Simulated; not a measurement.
**The complex V_B-C_P in BP (F-43m) at charge 0**

How does the lattice of BP (F-43m) respond to V_B-C_P at charge 0, and which states lie at the filling edge? The model is a cell of 54 host atoms with 1 site emptied and C put on another atom's site.

Calculated with an electronic-structure code; plane-wave PAW DFT, r2SCAN; relaxation and single points of a defect supercell.

## 1. The structure

The cell holds 53 atoms: 26 B, 26 P and 1 C. Cell: a = 9.623 Å, b = 9.623 Å, c = 9.623 Å, α = 60.0°, β = 60.0°, γ = 60.0°. It derives from BP (space group F-43m). Nearest the centre at fractional (0.625, 0.292, 0.625): C22 at 0.98 Å, P24 at 2.47 Å, P40 at 2.47 Å, P28 at 2.47 Å, B41 at 2.47 Å, B45 at 2.47 Å, B29 at 2.47 Å, B5 at 3.35 Å.

Known beforehand: the electronic dielectric constant, 9.31, and the static one, 9.42, computed on the host (DFPT, PBEsol, on the r2SCAN cell), and a cell off the functional's own equilibrium shifts the ionic part.

The cell's shortest repeat is 9.6 Å.

## 2. Relaxation, r2SCAN

Random displacements of about 0.05 Å break the site symmetry at the start, so that the relaxation can reach a distorted minimum if there is one. Forces are taken on a 2×2×2 shifted mesh.

q0.relax/input.yaml

```yaml
crystal:
  lattice:
    - [0.0, 6.80455623, 6.80455623]
    - [6.80455623, 0.0, 6.80455623]
    - [6.80455623, 6.80455623, 0.0]
  atoms:
    - { symbol: B, position: [0.0, 0.0, 0.0] }
    - { symbol: P, position: [0.25, 0.25, 0.25] }
    - { symbol: B, position: [0.0, 0.0, 0.33333333] }
    - { symbol: P, position: [0.25, 0.25, 0.58333333] }
    - { symbol: B, position: [0.0, 0.0, 0.66666667] }
    - { symbol: P, position: [0.25, 0.25, 0.91666667] }
    - { symbol: B, position: [0.0, 0.33333333, 0.0] }
    - { symbol: P, position: [0.25, 0.58333333, 0.25] }
    - { symbol: B, position: [0.0, 0.33333333, 0.33333333] }
    - { symbol: P, position: [0.25, 0.58333333, 0.58333333] }
    - { symbol: B, position: [0.0, 0.33333333, 0.66666667] }
    - { symbol: P, position: [0.25, 0.58333333, 0.91666667] }
    - { symbol: B, position: [0.0, 0.66666667, 0.0] }
    - { symbol: P, position: [0.25, 0.91666667, 0.25] }
    - { symbol: B, position: [0.0, 0.66666667, 0.33333333] }
    - { symbol: P, position: [0.25, 0.91666667, 0.58333333] }
    - { symbol: B, position: [0.0, 0.66666667, 0.66666667] }
    - { symbol: P, position: [0.25, 0.91666667, 0.91666667] }
    - { symbol: B, position: [0.33333333, 0.0, 0.0] }
    - { symbol: P, position: [0.58333333, 0.25, 0.25] }
    - { symbol: B, position: [0.33333333, 0.0, 0.33333333] }
    - { symbol: C, position: [0.58333333, 0.25, 0.58333333] }
    - { symbol: B, position: [0.33333333, 0.0, 0.66666667] }
    - { symbol: P, position: [0.58333333, 0.25, 0.91666667] }
    - { symbol: B, position: [0.33333333, 0.33333333, 0.0] }
    - { symbol: P, position: [0.58333333, 0.58333333, 0.25] }
    - { symbol: B, position: [0.33333333, 0.33333333, 0.33333333] }
    - { symbol: P, position: [0.58333333, 0.58333333, 0.58333333] }
    - { symbol: B, position: [0.33333333, 0.33333333, 0.66666667] }
    - { symbol: P, position: [0.58333333, 0.58333333, 0.91666667] }
    - { symbol: B, position: [0.33333333, 0.66666667, 0.0] }
    - { symbol: P, position: [0.58333333, 0.91666667, 0.25] }
    - { symbol: B, position: [0.33333333, 0.66666667, 0.33333333] }
    - { symbol: P, position: [0.58333333, 0.91666667, 0.58333333] }
    - { symbol: B, position: [0.33333333, 0.66666667, 0.66666667] }
    - { symbol: P, position: [0.58333333, 0.91666667, 0.91666667] }
    - { symbol: B, position: [0.66666667, 0.0, 0.0] }
    - { symbol: P, position: [0.91666667, 0.25, 0.25] }
    - { symbol: B, position: [0.66666667, 0.0, 0.33333333] }
    - { symbol: P, position: [0.91666667, 0.25, 0.58333333] }
    - { symbol: B, position: [0.66666667, 0.0, 0.66666667] }
    - { symbol: P, position: [0.91666667, 0.25, 0.91666667] }
    - { symbol: B, position: [0.66666667, 0.33333333, 0.0] }
    - { symbol: P, position: [0.91666667, 0.58333333, 0.25] }
    - { symbol: B, position: [0.66666667, 0.33333333, 0.33333333] }
    - { symbol: P, position: [0.91666667, 0.58333333, 0.58333333] }
    - { symbol: P, position: [0.91666667, 0.58333333, 0.91666667] }
    - { symbol: B, position: [0.66666667, 0.66666667, 0.0] }
    - { symbol: P, position: [0.91666667, 0.91666667, 0.25] }
    - { symbol: B, position: [0.66666667, 0.66666667, 0.33333333] }
    - { symbol: P, position: [0.91666667, 0.91666667, 0.58333333] }
    - { symbol: B, position: [0.66666667, 0.66666667, 0.66666667] }
    - { symbol: P, position: [0.91666667, 0.91666667, 0.91666667] }
  host:
    repeats: [3, 3, 3]
    atoms:
      - { symbol: B, position: [0.0, 0.0, 0.0] }
      - { symbol: P, position: [0.75, 0.75, 0.75] }
basis:
  ecutwfc: 500
  xc_grid: 2
hamiltonian:
  xc: r2scan
  pseudopotentials: { kind: paw, paw: { folder: soft_1 } }
kpoints:
  mp_grid: { grid: [2, 2, 2], shift: [0.5, 0.5, 0.5] }
scf:
  occupations: { method: fixed }
  max_iter: 80
output:
  forces: true
  charged_corrections:
    epsilon: 9.31
    static_epsilon: 9.42
    defect_position: [0.625, 0.291667, 0.625]
relax:
  f_tol: 0.02
  max_steps: 80
  random_displacement: { amplitude: 0.05, seed: 8926 }
checkpoint:
  write: "../q0.relax.run"
  compress: false
  write_wavefunctions: true
  write_every: 100000
```

The run is started by

```
$ dft run input.yaml --threads 4 --pin off --max-ram 7536MiB --backend cpu --events-out ev --progress --plain --runs-dir out
```

Numbers of over 12 decimals in the logs are rounded to 6 here.

What it wrote:

```text
[... repeated set-up lines and file paths are left out, and long positions are rounded to six places ...]
Engine: dft, aarch64-unknown-linux-gnu
Pseudopotentials: kind: paw
Pseudopotential: B, paw, valence charge 3, recommended cutoff 500 eV (meta_gga), soft_1/B.paw
Pseudopotential: P, paw, valence charge 5, recommended cutoff 500 eV (meta_gga), soft_1/P.paw
Pseudopotential: C, paw, valence charge 4, recommended cutoff 500 eV (meta_gga), soft_1/C.paw
Functional definition: r2SCAN
  parameter k0 = 0.174
  parameter k1 = 0.065
  parameter a1 = 4.9479
  exchange = r2scan_x(k0 = k0, k1 = k1, a1 = a1)
  correlation = r2scan_c
Crystal: 53 atoms, lattice volume = 630.129 Å³
Basis set: ecut = 500 eV, 16049 PW (Γ), exchange–correlation on 144×144×144 points (8 copies of the dense FFT grid, shifted against one another)
Bands: 159, of which v1, the nominal top of the filled ones, is band 106 counted from 1 (105 counted from 0)
Symmetry: 1 space group operations
k-points: 4 of 8 (time reversal used)
Non-local potential: B, projectors of the file, l = 0: 2, l = 1: 2, l = 2: 1
Non-local potential: P, projectors of the file, l = 0: 2, l = 1: 2, l = 2: 1
Non-local potential: C, projectors of the file, l = 0: 2, l = 1: 2, l = 2: 1
PAW form: soft (Blöchl's): semilocal exchange-correlation on the pseudo side does not see the compensation charge
PAW frozen core: B, regenerated for the run's functional (the file was generated under x = pbe(κ = 0.804, μ = 0.219515), c = pbe(β = 0.066725))
PAW frozen core: P, regenerated for the run's functional (the file was generated under x = pbe(κ = 0.804, μ = 0.219515), c = pbe(β = 0.066725))
PAW frozen core: C, regenerated for the run's functional (the file was generated under x = pbe(κ = 0.804, μ = 0.219515), c = pbe(β = 0.066725))
PAW one-centre angular grid: B, 302 points (default); XC on 223 of its mesh's 2233 points in the sphere
PAW one-centre angular grid: P, 302 points (default); XC on 160 Gauss nodes
PAW one-centre angular grid: C, 302 points (default); XC on 219 of its mesh's 2255 points in the sphere
Initial density: superposition of atomic densities (chi_scale 0.1, normalization cell, long waves kept (reshape's long-wave potential 0.10 eV rms))
Initial wavefunctions: pseudopotential atomic-orbital guess
Functional: x = r2scan, c = r2scan; τ floored in thin density (d = 2e-4 eV/Å³)
SCF iter   1: F=—  HF=-24087.569801 eV  |F-HF|=—  |Δ(HF+E_count)|=         —  Δρ=8.43e-2  dr2=5.02e1  dr2_τ=5.44e0  ethr=3.10e-3  ⟨swp⟩=5.5  Hψ=2414  notcnv=0  defer=198
preconditioner: auto → Resta (q_TF=auto, 2.275 Å⁻¹)  ε∞=4.5  [insulator: Δε(μ)=0.027 eV  Ē_g=11.507 eV  n_scr=136 (ndim 8)  ℏωp=21.5 eV  f_vac=0.000  ε∞_Penn≈4.5]
SCF iter   2: F=—  HF=-24078.291683 eV  |F-HF|=—  |Δ(HF+E_count)|=    9.28e0  Δρ=4.13e-2  dr2=1.03e1  dr2_τ=2.47e-1  ethr=3.10e-3  ⟨swp⟩=3.0  Hψ=1107  notcnv=0  defer=204
SCF iter   3: F=—  HF=-24077.469494 eV  |F-HF|=—  |Δ(HF+E_count)|=   8.22e-1  Δρ=1.44e-2  dr2=2.27e0  dr2_τ=1.08e-1  ethr=3.10e-3  ⟨swp⟩=3.0  Hψ=1000  notcnv=0  defer=204
SCF iter   4: F=—  HF=-24077.526709 eV  |F-HF|=—  |Δ(HF+E_count)|=   5.72e-2  Δρ=1.04e-2  dr2=1.53e0  dr2_τ=7.99e-2  ethr=1.07e-3  ⟨swp⟩=3.8  Hψ=808  notcnv=0  defer=204
SCF iter   5: F=—  HF=-24077.383338 eV  |F-HF|=—  |Δ(HF+E_count)|=   1.43e-1  Δρ=5.34e-3  dr2=4.21e-1  dr2_τ=1.39e-3  ethr=7.22e-4  ⟨swp⟩=2.5  Hψ=677  notcnv=0  defer=204
SCF iter   6: F=—  HF=-24077.335560 eV  |F-HF|=—  |Δ(HF+E_count)|=   4.78e-2  Δρ=1.76e-3  dr2=4.20e-2  dr2_τ=4.08e-4  ethr=1.99e-4  ⟨swp⟩=2.8  Hψ=505  notcnv=0  defer=204
SCF iter   7: F=—  HF=-24077.330952 eV  |F-HF|=—  |Δ(HF+E_count)|=   4.61e-3  Δρ=2.71e-4  dr2=4.74e-4  dr2_τ=9.18e-6  ethr=1.98e-5  ⟨swp⟩=3.0  Hψ=776  notcnv=0  defer=204
SCF iter   8: F=—  HF=-24077.330841 eV  |F-HF|=—  |Δ(HF+E_count)|=   1.11e-4  Δρ=7.50e-5  dr2=9.23e-5  dr2_τ=2.52e-6  ethr=2.24e-7  ⟨swp⟩=2.8  Hψ=961  notcnv=0  defer=204
SCF iter   9: F=-24077.330842 eV  HF=-24077.330844 eV  |F-HF|=2.34e-6  |Δ(HF+E_count)|=   2.74e-6  Δρ=2.68e-5  dr2=6.56e-6  dr2_τ=2.33e-7  ethr=4.72e-9  ⟨swp⟩=3.8  Hψ=2436  notcnv=0
SCF 1 converged in 9 iterations: F = -24077.330842 eV  dr2 = 6.56e-6
  greatest PAW one-centre occupation: 0.781 electrons in one spin orbital (limit 2), on the P atom at site 39 (counted from 0), in its partial waves of l = 0
relax step   1: F+E_penalty+E_count = -24077.33084189 eV  Δ(F+E_penalty+E_count) = +0.000e0 eV  max|allowed force component| = 2.764e0 eV/Å  Δτ_max = 0.0000 Å  (9 SCF iters, dr2 threshold 1.00e-5 eV, accepted)
[... the SCF cycles and remarks between the steps are left out from here to the last step ...]
relax step   2: F+E_penalty+E_count = -24079.54805214 eV  Δ(F+E_penalty+E_count) = -2.217e0 eV  max|allowed force component| = 1.886e0 eV/Å  Δτ_max = 0.1949 Å  (7 SCF iters, dr2 threshold 1.00e-4 eV, accepted)
relax step   3: F+E_penalty+E_count = -24080.84083633 eV  Δ(F+E_penalty+E_count) = -1.293e0 eV  max|allowed force component| = 3.811e-1 eV/Å  Δτ_max = 0.1950 Å  (6 SCF iters, dr2 threshold 1.00e-4 eV, accepted)
relax step   4: F+E_penalty+E_count = -24080.88908637 eV  Δ(F+E_penalty+E_count) = -4.825e-2 eV  max|allowed force component| = 1.215e-1 eV/Å  Δτ_max = 0.0468 Å  (5 SCF iters, dr2 threshold 9.08e-6 eV, accepted)
relax step   5: F+E_penalty+E_count = -24080.89063948 eV  Δ(F+E_penalty+E_count) = -1.553e-3 eV  max|allowed force component| = 3.608e-2 eV/Å  Δτ_max = 0.0154 Å  (5 SCF iters, dr2 threshold 9.23e-7 eV, accepted)
SCF iter   1: F=—  HF=-24080.891081 eV  |F-HF|=—  |Δ(HF+E_count)|=         —  Δρ=2.45e-4  dr2=2.83e-4  dr2_τ=2.81e-4  ethr=2.49e-6  ⟨swp⟩=5.0  Hψ=1280  notcnv=0  defer=204
SCF iter   2: F=—  HF=-24080.891332 eV  |F-HF|=—  |Δ(HF+E_count)|=   2.51e-4  Δρ=1.33e-4  dr2=6.88e-5  dr2_τ=9.43e-7  ethr=1.34e-7  ⟨swp⟩=2.2  Hψ=1021  notcnv=0  defer=204
SCF iter   3: F=—  HF=-24080.891129 eV  |F-HF|=—  |Δ(HF+E_count)|=   2.03e-4  Δρ=2.13e-5  dr2=4.13e-6  dr2_τ=2.25e-7  ethr=3.25e-8  ⟨swp⟩=2.2  Hψ=832  notcnv=0  defer=204
SCF iter   4: F=—  HF=-24080.891130 eV  |F-HF|=—  |Δ(HF+E_count)|=   3.04e-7  Δρ=7.07e-6  dr2=2.48e-7  dr2_τ=1.22e-8  ethr=1.95e-9  ⟨swp⟩=3.0  Hψ=796  notcnv=0  defer=204
SCF iter   5: F=-24080.891130 eV  HF=-24080.891130 eV  |F-HF|=2.58e-8  |Δ(HF+E_count)|=   1.32e-7  Δρ=2.13e-6  dr2=4.91e-8  dr2_τ=3.35e-9  ethr=4.72e-11  ⟨swp⟩=6.0  Hψ=2095  notcnv=0
SCF 6 converged in 5 iterations: F = -24080.891130 eV  dr2 = 4.91e-8
relax step   6: F+E_penalty+E_count = -24080.89112978 eV  Δ(F+E_penalty+E_count) = -4.903e-4 eV  max|allowed force component| = 1.681e-2 eV/Å  Δτ_max = 0.0065 Å  (5 SCF iters, accepted)
NSCF: frozen V_eff on 4 k-points
the band table was solved once a step of the walk had ended and its energy, with any forces and stress, was formed, with the checks that follow a solve (4039 applications of the Hamiltonian). They found nothing against the state; [...]
iter 1 solved again at ethr=2.31e-11 eV; its pass at ethr=3.10e-3 eV (dr2=4.89e-8 eV) is discarded
SCF iter   1: F=—  HF=-24080.891130 eV  |F-HF|=—  |Δ(HF+E_count)|=         —  Δρ=2.13e-6  dr2=4.91e-8  dr2_τ=3.35e-9  ethr=2.31e-11  ⟨swp⟩=1.0  Hψ=1768  notcnv=0
SCF iter   2: F=-24080.891130 eV  HF=-24080.891130 eV  |F-HF|=3.47e-9  |Δ(HF+E_count)|=   2.04e-9  Δρ=9.31e-7  dr2=4.94e-9  dr2_τ=7.05e-10  ethr=2.31e-11  ⟨swp⟩=4.2  Hψ=1619  notcnv=0
SCF 7 converged in 2 iterations: F = -24080.891130 eV  dr2 = 4.94e-9
NSCF: frozen V_eff on 4 k-points
the band table was solved once a step of the walk had ended and its energy, with any forces and stress, was formed, with the checks that follow a solve (2477 applications of the Hamiltonian). They found nothing against the state; [...]
SCF converged after 2 iterations
Free energy (F): -24080.891130 eV
Harris-Foulkes:  -24080.891130 eV  (|F-HF|=3.47e-9)
Internal energy: -24080.891130 eV  (E = F + TS)
E sigma→0 (E₀):  -24080.891130 eV
Fermi energy:    9.483639 eV
--- Per-component energies (eV) ---
  E_band       = 435.836323
  E_kinetic    = 3197.025089
  E_local      = -1825.695860  (includes V_loc(G=0)·N_el)
  E_nonlocal   = 1034.795812
  E_hartree    = 526.734160
  E_xc         = -2674.577312
  E_vxc        = -2882.784253  (∫ρ·V_xc dr)
  E_paw        = -16886.811858  (= ΣΔE_a)
  E_vpaw       = -272.730932  (= ΣTr[D̂ρ^β])
  E_aug_tail   = 0.000008  (compensation charges beyond the density's cutoff)
  E_vtau       = 131.758109  (kinetic-family band-sum trace: ∫τ·v_τ [+ j·A + Jᵃ·Aᵃ] dr)
  E_ewald      = -7449.494999
  E_core_change = -2.866170  (= ΣΔE_core)
  E_smearing   = -0.000000  (= −TS)
  E_closure    = 0.000000  (closes the sum)
  Σ components = -24080.891130   (vs F -24080.891130, Δ=0.00e0)
--- Forces (eV/Å), atoms counted from 1 ---
  atom   1  B     -0.00029017    -0.00069540    -0.00029552
  atom   2  P     -0.00110064    -0.00102487    -0.00078650
  [... 2 atoms left out ...]
  atom   5  B     -0.00092321     0.00054499    -0.00285227
  [... 16 atoms left out ...]
  atom  22  C      0.01679149     0.01411988     0.01558948
  [... 1 atom left out ...]
  atom  24  P     -0.00098876    -0.00219969     0.00186555
  [... 3 atoms left out ...]
  atom  28  P     -0.00175111     0.00257942    -0.00202789
  atom  29  B     -0.00335593    -0.00079544    -0.00034396
  [... 7 atoms left out ...]
  atom  37  B     -0.00257704     0.00044163    -0.00107416
  [... 2 atoms left out ...]
  atom  40  P      0.00089762    -0.00049040     0.00008867
  atom  41  B     -0.00149591    -0.00401552    -0.00190986
  [... 3 atoms left out ...]
  atom  45  B     -0.00133738    -0.00164231    -0.00381897
  [... 5 atoms left out ...]
  atom  51  P      0.00033330     0.00017445     0.00323419
  [... 2 atoms left out ...]
  max |Σ_I F_I| component: 1.40e-3 eV/Å
--- Band table (eV) ---
  k-point 0: bands = ["-7.2112", "-6.1853", "-5.5727", "-5.5332", [... 151 left out ...] "14.8623", "15.2735", "15.3421", "15.3422"]
  k-point 1: bands = ["-6.8761", "-6.5365", "-6.1600", "-5.8500", [... 151 left out ...] "15.2499", "15.2694", "15.3036", "15.3502"]
  [... further k-points left out ...]
--- Relaxed structure (6 steps of the walk, 6 accepted, 0 SCFs on fresh bases) ---
  F+E_penalty+E_count = -24080.89112978 eV   max|allowed force component| = 1.681e-2 eV/Å
  atoms:
    - { symbol: B, position: [-0.000115, 0.000878, -0.000132] }
    - { symbol: P, position: [0.250104, 0.249690, 0.250106] }
    [... 2 atoms left out ...]
    - { symbol: B, position: [-0.003632, 0.002791, 0.666981] }
    [... 16 atoms left out ...]
    - { symbol: C, position: [0.564033, 0.231197, 0.564005] }
    [... 1 atom left out ...]
    - { symbol: P, position: [0.583340, 0.250498, 0.922904] }
    [... 3 atoms left out ...]
    - { symbol: P, position: [0.583313, 0.590163, 0.583282] }
    - { symbol: B, position: [0.362317, 0.321002, 0.653805] }
    [... 7 atoms left out ...]
    - { symbol: B, position: [0.667001, 0.002776, -0.003632] }
    [... 2 atoms left out ...]
    - { symbol: P, position: [0.922827, 0.250534, 0.583342] }
    - { symbol: B, position: [0.653838, 0.029528, 0.653815] }
    [... 3 atoms left out ...]
    - { symbol: B, position: [0.653832, 0.321012, 0.362317] }
    [... 5 atoms left out ...]
    - { symbol: P, position: [0.911451, 0.923086, 0.581851] }
    [... 2 atoms left out ...]
```

Wall time 2.4 min (4 threads of Arm Neoverse V2, shared host); peak memory 2.9 GiB.

The steps of the relaxation:

```
step  energy less that of the first step (eV)  largest force component (eV/Å)
   1                                   0.0000                          2.7641
   2                                  -2.2172                          1.8858
   3                                  -3.5100                          0.3811
   4                                  -3.5582                          0.1215
   5                                  -3.5598                          0.0361
   6                                  -3.5603                          0.0168
```

The atoms that moved most (Å, from the sites as typed, ahead of the random displacement, the mean shift of all atoms taken out):

```
atom      dx      dy      dz  length
 C22  -0.260  -0.260  -0.260   0.451
 B45   0.112   0.113  -0.172   0.234
 B41   0.112  -0.172   0.113   0.234
 B29  -0.172   0.112   0.112   0.234
 P28   0.045   0.002   0.045   0.064
 P24   0.045   0.045   0.002   0.064
 P40   0.003   0.045   0.044   0.063
 P10  -0.043   0.033   0.007   0.054
```

The largest force component ends at 0.0168 eV/Å, within the tolerance of 0.02 eV/Å. The energy fell by 3.56 eV, counted from the randomly displaced start.

Neighbours of the ideal centre at the end:

```
atom  distance (Å)
 C22         1.433
 B41         2.279
 B45         2.282
 B29         2.283
 P40         2.531
 P24         2.532
 P28         2.535
 P36         3.302
 P51         3.302
  P6         3.304
 P38         3.304
 P10         3.307
 P26         3.307
  B5         3.324
 B37         3.324
 B25         3.326
```

(Continued in part 2 of 2.)

[Logs are printed without paths, hosts, clocks, repeated set-up lines and the standing remarks that a program may print on its own settings, such as how far it seeks lower states.]

[Hosts, paths, dates, database ids (printed as entryN), source tags and the programs' standing remarks are cut or masked in the printed files.]

[A defect's name tells the site on which it was built; relaxed atoms can leave that site.]

[For some hosts the program warned that the k-mesh of the response run may be too coarse for force constants and the static dielectric constant; such warnings are not shown here.]
